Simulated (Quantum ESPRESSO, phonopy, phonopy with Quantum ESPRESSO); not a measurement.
```xyz
2
Lattice="0.000 2.781 2.781 2.781 0.000 2.781 2.781 2.781 0.000" Properties=species:S:1:pos:R:3 pbc="T T T" subject="Grüneisen parameters and expansion of CaS (Fm-3m)" method="DFT LDA, scalar-relativistic, plane waves, PseudoDojo norm-conserving pseudopotentials" program="Quantum ESPRESSO 7.5, phonopy with Quantum ESPRESSO 4.10.0 / 7.5 and phonopy 4.10.0" settings_of_one_run="cutoff 72 Ry, 6×6×6 k-mesh, fixed occupations, 2×2×2 supercell, supercell k mesh 3×3×3, displacement 0.02 Å" notes="The database entry behind the starting cell differs from later determinations by our own check (0.1 to 0.3 % short, probably kX units)." volume_expansion_coefficient_at_300_k="39.95 1e-6/K" isothermal_bulk_modulus_at_300_k="63.6 GPa" c_p_at_300_k="23.36 J/mol-atom/K" grueneisen_parameter_at_300_k="1.455" mean_mode_grueneisen_parameter_at_300_k="1.43"
Ca    0.000    0.000    0.000
S     2.781    2.781    2.781
```

Wall times in the study that this comes from, which may hold more runs than are used here (LDA, CaS, cutoff 72 Ry), on shared hosts:

| program | run | atoms | k-mesh | supercell | hardware | runs | wall time |
| --- | --- | --- | --- | --- | --- | --- | --- |
| Quantum ESPRESSO's pw.x | SCF | 2 | 6×6×6 | – | 8 MPI ranks of Arm Neoverse V1 | 1 | 2.7 s |
| Quantum ESPRESSO's pw.x | cell relaxation | 2 | 8×8×8 | – | 8 MPI ranks of Arm Neoverse V1 | 1 | 24 s |
| Quantum ESPRESSO's pw.x | SCF | 2 | 8×8×8 | – | 8 MPI ranks of Arm Neoverse V1 | 6 | 3.8 to 6.3 s each |
| Quantum ESPRESSO's ph.x | phonons by linear response | 2 | 8×8×8 | – | 8 MPI ranks of Arm Neoverse V1 | 6 | 52 to 84 s each |
| Quantum ESPRESSO's pw.x | SCF | 16 in the unit cell | 3×3×3 | 2×2×2 | 4 MPI ranks of Arm Neoverse V1 | 7 | 2.5 to 4.1 min each |

Each time is that of one step. Some steps read the files of earlier runs, which need not all be listed here.

[Logs are printed without paths, hosts, clocks, repeated set-up lines and the standing remarks that a program may print on its own settings, such as how far it seeks lower states.]

[Hosts, paths, dates, database ids (printed as entryN), source tags and the programs' standing remarks are cut or masked in the printed files.]

[A step with changed settings may run another functional than the one named; its input shows which.]
